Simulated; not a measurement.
# BaSnF6 (R-3): Zr_Sn, q = +1, part 3 of 3

Aim: the structure, spin and electronic states of Zr_Sn in BaSnF6 (R-3) with charge +1. The model is a cell of 64 host atoms with 1 Sn taken out and 1 Zr put in.

Plane-wave PAW DFT, PBEsol; relaxation and single points of a defect supercell at fixed charge in a uniform background.

So far. Step 3 (Single point on the relaxed structure): Under PBEsol at the zone centre alone, the highest filled state is spin up, spread over 48 of 64 atoms, and the lowest empty one, 0.07 eV above it, is spin down, spread over 48 of 64 atoms.

**4. One more run at this charge**

Level of this step: plane-wave PAW DFT, PBEsol; relaxation of a defect supercell at fixed charge, one choice changed.

The first relaxation is repeated from another random start, with a change in its input.

Contents of qp1_M1.try1/input.yaml:

```yaml
crystal:
  lattice:
    - [7.42103056, 4.28453396, 4.90544126]
    - [-7.42103056, 4.28453396, 4.90544126]
    - [0.0, -8.56906802, 4.90544117]
  atoms:
    - { symbol: Ba, position: [0.0, 0.0, 0.0] }
    - { symbol: Sn, position: [0.25, 0.25, 0.25] }
[... 26 atom lines left out ...]
    - { symbol: F, position: [0.41489073, 0.71572511, 0.87068991] }
[... 2 atom lines left out ...]
    - { symbol: F, position: [0.08510927, 0.78427489, 0.62931009] }
[... 10 atom lines left out ...]
    - { symbol: F, position: [0.62931009, 0.08510927, 0.78427489] }
[... 3 atom lines left out ...]
    - { symbol: F, position: [0.87068991, 0.41489073, 0.71572511] }
[... 6 atom lines left out ...]
    - { symbol: F, position: [0.71572511, 0.87068991, 0.41489073] }
[... 3 atom lines left out ...]
    - { symbol: Zr, position: [0.75, 0.75, 0.75] }
    - { symbol: F, position: [0.62931009, 0.58510927, 0.78427489] }
    - { symbol: F, position: [0.78427489, 0.62931009, 0.58510927] }
    - { symbol: F, position: [0.91489073, 0.71572511, 0.87068991] }
    - { symbol: F, position: [0.71572511, 0.87068991, 0.91489073] }
    - { symbol: F, position: [0.87068991, 0.91489073, 0.71572511] }
    - { symbol: F, position: [0.58510927, 0.78427489, 0.62931009] }
  host:
    repeats: [2, 2, 2]
    atoms:
      - { symbol: Ba, position: [0.0, 0.0, 0.0] }
      - { symbol: Sn, position: [0.5, 0.5, 0.5] }
      # ... 6 more atoms of the perfect host
total_charge: 1
basis:
  ecutwfc: 420
  xc_grid: 2
hamiltonian:
  xc: pbesol
kpoints:
  mp_grid: { grid: [1, 1, 1] }
magnetization:
  spin_polarized: true
  initial_magnetization: 1
  spin_locking: { lock_magnetization: hard }
scf:
  occupations: { method: cold, width: 0.3 }
  max_iter: 60
output:
  forces: true
  charged_corrections:
    epsilon: [2.44, 2.44, 2.55]
    static_epsilon: [10.54, 10.54, 10.08]
    defect_position: [0.75, 0.75, 0.75]
relax:
  f_tol: 0.02
  max_steps: 40
  random_displacement: { amplitude: 0.05, seed: 7626 }
```

Run with:

```sh
$ dft run input.yaml --threads 4 --pin off --max-ram 6594MiB --backend cpu --events-out ev --progress --plain --runs-dir out
```

Numbers of over 12 decimals in the logs are rounded to 6 here.

The program printed:

```text
[...]
Crystal: 64 atoms, lattice volume = 935.830 Å³
Basis set: ecut = 420 eV, 18341 PW (Γ), exchange–correlation on 144×144×144 points (8 copies of the dense FFT grid, shifted against one another)
Bands: 327, of which v1, the nominal top of the filled ones, is band 263 counted from 1 (262 counted from 0)
Symmetry: 1 space group operations
k-points: 1
[...]
Starting moments: Σ|m| = 1 μB on 64 of 64 sites
[...]
SCF iter   1: F=—  HF=-131206.485273 eV  |F-HF|=—  |Δ(HF+E_count)|=         —  Δρ=5.51e-2 (↑5.25e-2 ↓5.51e-2)  dr2=1.00e2  dr2_m=4.01e-1  M=1.000 μB ∫|m|=1.606 μB  β_m=0.30  ethr=3.10e-3  ⟨swp⟩=14.0  Hψ=4282  notcnv=0
[...]
spin=Collinear: Kerker preconditioning applied to the charge; magnetization (m = ρ↑ − ρ↓) channel mixes plain (no charge-response kernel on spin).
SCF iter   2: F=—  HF=-131188.331174 eV  |F-HF|=—  |Δ(HF+E_count)|=    1.82e1  S|Δr|=    0.00e0  Δρ=2.93e-2 (↑2.79e-2 ↓2.93e-2)  dr2=4.06e1  dr2_m=1.25e-1  M=1.000 μB ∫|m|=1.511 μB  β_m=0.46  ethr=3.10e-3  ⟨swp⟩=2.5  Hψ=1179  notcnv=0  defer=120
[...]
SCF iter  30: F=-131170.721652 eV  HF=-131170.721652 eV  |F-HF|=3.08e-7  |Δ(HF+E_count)|=   7.20e-8  S|Δr|=    0.00e0  Δρ=3.06e-6 (↑1.51e-6 ↓3.06e-6)  dr2=4.06e-7  dr2_m=1.80e-8  M=1.000 μB ∫|m|=1.502 μB  ethr=1.71e-10  ⟨swp⟩=2.0  Hψ=1161  notcnv=0
SCF 1 converged in 30 iterations: F = -131170.721652 eV  dr2 = 4.06e-7
[...]
atom   2  Sn    -0.00206154    -0.00333808     0.00090759
  [... 29 atoms left out ...]
  atom  32  F     -0.00055212     0.00007710    -0.00086709
  [... 10 atoms left out ...]
  atom  43  F     -0.00218742    -0.00107198    -0.00149678
  [... 10 atoms left out ...]
  atom  54  F     -0.00080830     0.00026350     0.00149822
  [... 3 atoms left out ...]
  atom  58  Zr    -0.00086345    -0.00306428    -0.00097092
  atom  59  F     -0.00271532    -0.00138267    -0.00245906
  atom  60  F      0.00401315     0.00178698    -0.00572604
  atom  61  F      0.00007195    -0.00177547     0.00330799
  atom  62  F     -0.00091884    -0.00010122     0.00282314
  atom  63  F      0.00084656     0.00162207     0.00220182
  atom  64  F     -0.00045823     0.00079799    -0.00304414
  max |Σ_I F_I| component: 7.44e-5 eV/Å
[...]
--- Band table (eV) ---
[...]
--- Relaxed structure (5 steps of the walk, 5 accepted, 0 SCFs on fresh bases) ---
  F+E_penalty+E_count = -131171.46048190 eV   max|allowed force component| = 6.601e-3 eV/Å
  atoms:
    - { symbol: Ba, position: [0.001493, 0.000102, 0.000782] }
    - { symbol: Sn, position: [0.250522, 0.249082, 0.249820] }
    [... 29 atoms left out ...]
    - { symbol: F, position: [0.088661, 0.784178, 0.625439] }
    [... 10 atoms left out ...]
    - { symbol: F, position: [0.626130, 0.087250, 0.784862] }
    [... 10 atoms left out ...]
    - { symbol: F, position: [0.715434, 0.873453, 0.411616] }
    [... 3 atoms left out ...]
    - { symbol: Zr, position: [0.750530, 0.749173, 0.749856] }
    - { symbol: F, position: [0.623442, 0.585966, 0.785593] }
    - { symbol: F, position: [0.786336, 0.622039, 0.586747] }
    - { symbol: F, position: [0.913693, 0.713367, 0.876967] }
    - { symbol: F, position: [0.714743, 0.876338, 0.912985] }
    - { symbol: F, position: [0.877749, 0.912336, 0.714173] }
    - { symbol: F, position: [0.587414, 0.784917, 0.622627] }
[key lines of the parts left out:]
SCF converged after 3 iterations
Magnetization: 1.0000 μB (263.0000 up, 262.0000 down)
Free energy (F): -131171.460482 eV
Fermi energy:    3.353789 (↑ 6.180936, ↓ 3.317983) eV
```

It took 46 s on 4 threads of AMD EPYC 9R45, shared host; peak memory 2.1 GiB; 2.9 min of CPU time.

The run converged with other settings, drawn as a test and not checked for convergence; the results below rest on the first set.

What was changed: wide smearing.

Its energy stands 0.471 eV above that of the sound run, in free energy, which holds the smearing's entropy term.

From the caveats of place-levels on the PBEsol run of this state at the zone centre alone, each cut to its opening words:

- charge +1 (1 μB): how wide its charge is, is not read beside other atoms or cores, and a band state would take no correction
- charge +1 (1 μB): its only k-point is the zone centre, where a defect's energies can be off by tenths of an eV or more
- charge +1 (1 μB): a band-filling correction moves a carrier to the host's band edge, which changes its energy by -0.014 eV
- charge +1 (1 μB): its displacements don't fall off away from the defect: farther atoms stand 0.065 Å off the host's places
- charge +1 (1 μB): flagged: stability check not made

**5. What came out**

- charge: +1
- total moment: 1.00 μB, locked in the input
- energy gained in the first finished relaxation of this state as set up: 0.91 eV, from the randomly displaced start
- largest displacement from the ideal sites: 0.08 Å
- neighbours of Zr58: F 2.01, F 2.01, F 2.01, F 2.01, F 2.01, F 2.01 Å
- move of Zr58 off its site: 0.00 Å
- highest filled state at the first k-point: spin up, spread over 48 of 64 atoms
- lowest empty state at the first k-point: 0.07 eV above it, spin down, spread over 48 of 64 atoms

**Reading.** At charge +1 the cell relaxes by 0.91 eV from its start (a figure that depends in part on that start) in its first finished relaxation; after the last one (PBEsol) atoms stand up to 0.08 Å from the ideal sites; at the first k-point the highest filled state is spread over 48 of 64 atoms and the lowest empty one lies 0.07 eV above it. place-levels (PBEsol) holds charge +1 at 1 μB, and puts (+1/0) at -0.02 eV (with band filling) above the valence top, with a gap of 5.25 eV. The energy fell by 0.912 eV from the randomly displaced start; against the sites as typed, F60 ends farthest off, by 0.08 Å, once the mean shift is taken out. Under PBEsol at the zone centre alone, the place-levels run that reads this state adds a band-filling term of -0.01 eV, which it does where it finds carriers beyond a band edge of the host. Under PBEsol the spin or a carrier reads as spread out; as far as it is, those hyperfine couplings shrink as the cell grows and aren't those of a centre alone. Limits: sampling at the zone centre alone can move energies of charged and open-shell states by tenths of an eV or more in cells of this size; PBEsol makes the gap too small and tends to spread out bound carriers; spin–orbit coupling, which can matter with heavy atoms, is left out.

[Logs are printed without paths, hosts, clocks, repeated set-up lines and the standing remarks that a program may print on its own settings, such as how far it seeks lower states.]

[Hosts, paths, dates, database ids (printed as entryN), source tags and the programs' standing remarks are cut or masked in the printed files.]

[A defect's name tells the site on which it was built; relaxed atoms can leave that site.]

[For some hosts the program warned that the k-mesh of the response run may be too coarse for force constants and the static dielectric constant; such warnings are not shown here.]
